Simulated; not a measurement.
# Ba (Im-3m, 1 atom in the cell): heat capacity C_V against temperature, fitted and tested on a withheld row

The database entry behind the starting cell differs from later determinations by our own check (0.1 to 0.3 % short, probably kX units), so it need not match the best structure at ambient conditions.

System: Ba (Im-3m, 1 atom in the cell), 1 Ba in the cell. Cell as run: a = 4.346, b = 4.346, c = 4.346 Å, angles 109.5, 109.5, 109.5°, 1 atoms. From the study “Lattice dynamics of Ba (Im-3m, 1 atom in the cell)”.

Method: DFT PBE, scalar-relativistic, plane waves, PAW. Settings shared by all rows: cutoff 420 eV, 12×12×12 k-mesh, 4×4×4 q-mesh, Methfessel-Paxton occupations, smearing width 0.2 eV. Spin-orbit coupling is left out, which can matter for the heavy elements here. These are harmonic frequencies at zero temperature: anharmonic shifts, linewidths and thermal expansion are left out.

Harmonic thermodynamic functions per atom, from the density of states. Interpolated from a 4×4×4 q mesh.

Computed values, one withheld:

| temperature (K) | heat capacity C_V (J/mol-atom/K) |
| --- | --- |
| 0 | 0.00 |
| 50 | 20.76 |
| 100 | 23.78 |
| 200 | 24.64 |
| 300 | ? |
| 400 | 24.86 |
| 500 | 24.89 |
| 600 | 24.91 |
| 700 | 24.92 |
| 800 | 24.92 |
| 900 | 24.92 |
| 1000 | 24.93 |

**Question.** What heat capacity C_V should the row at temperature = 300 K hold? Fit a suitable law to the other rows.

**Law.** At high temperature the harmonic heat capacity approaches 3R as C_V = 3R (1 − Θ²/20T² + b/T⁴), a parabola in 1/T², with Θ the second-moment Debye temperature. Only rows above 0.85 × 3R are used. In symbols, C_V = c0 + c1 w + c2 w², w = 10⁴/T², with heat capacity C_V in J/mol-atom/K.

**Fit.** Least squares on 9 rows gives c0 = 24.94, c1 = -1.2178 and c2 = 0.057776.

| temperature (K) | w | computed | fit | computed − fit |
| --- | --- | --- | --- | --- |
| 100 | 1 | 23.78 | 23.780 | 0.000 |
| 200 | 0.25 | 24.64 | 24.639 | 0.001 |
| 400 | 0.0625 | 24.86 | 24.864 | -0.004 |
| 500 | 0.04 | 24.89 | 24.891 | -0.001 |
| 600 | 0.027778 | 24.91 | 24.906 | 0.004 |
| 700 | 0.020408 | 24.92 | 24.915 | 0.005 |
| 800 | 0.015625 | 24.92 | 24.921 | -0.001 |
| 900 | 0.012346 | 24.92 | 24.925 | -0.005 |
| 1000 | 0.01 | 24.93 | 24.928 | 0.002 |

The intercept, 24.94, stands against 3R = 24.94 J/(mol K). From the linear term, Θ = √(−20 × 10⁴ c1 / c0) = 98.8 K.

**Prediction.** At temperature = 300 K, w = 0.11111, so the law predicts 24.805 J/mol-atom/K. The computed value is 24.81 J/mol-atom/K, within one unit of its last digit of the prediction. The row lies between fitted rows, so this is an interpolation. The miss is of the size of the rounding of the printed values.

Measured cost: 81 s on 4 threads of Arm Neoverse V2, shared host (DFPT phonons, PBE, Ba, 1 atom, k-mesh 12×12×12, cutoff 420 eV, q-mesh 4×4×4).

[Hosts, paths, dates, database ids (printed as entryN), source tags and the programs' standing remarks are cut or masked in the printed files.]
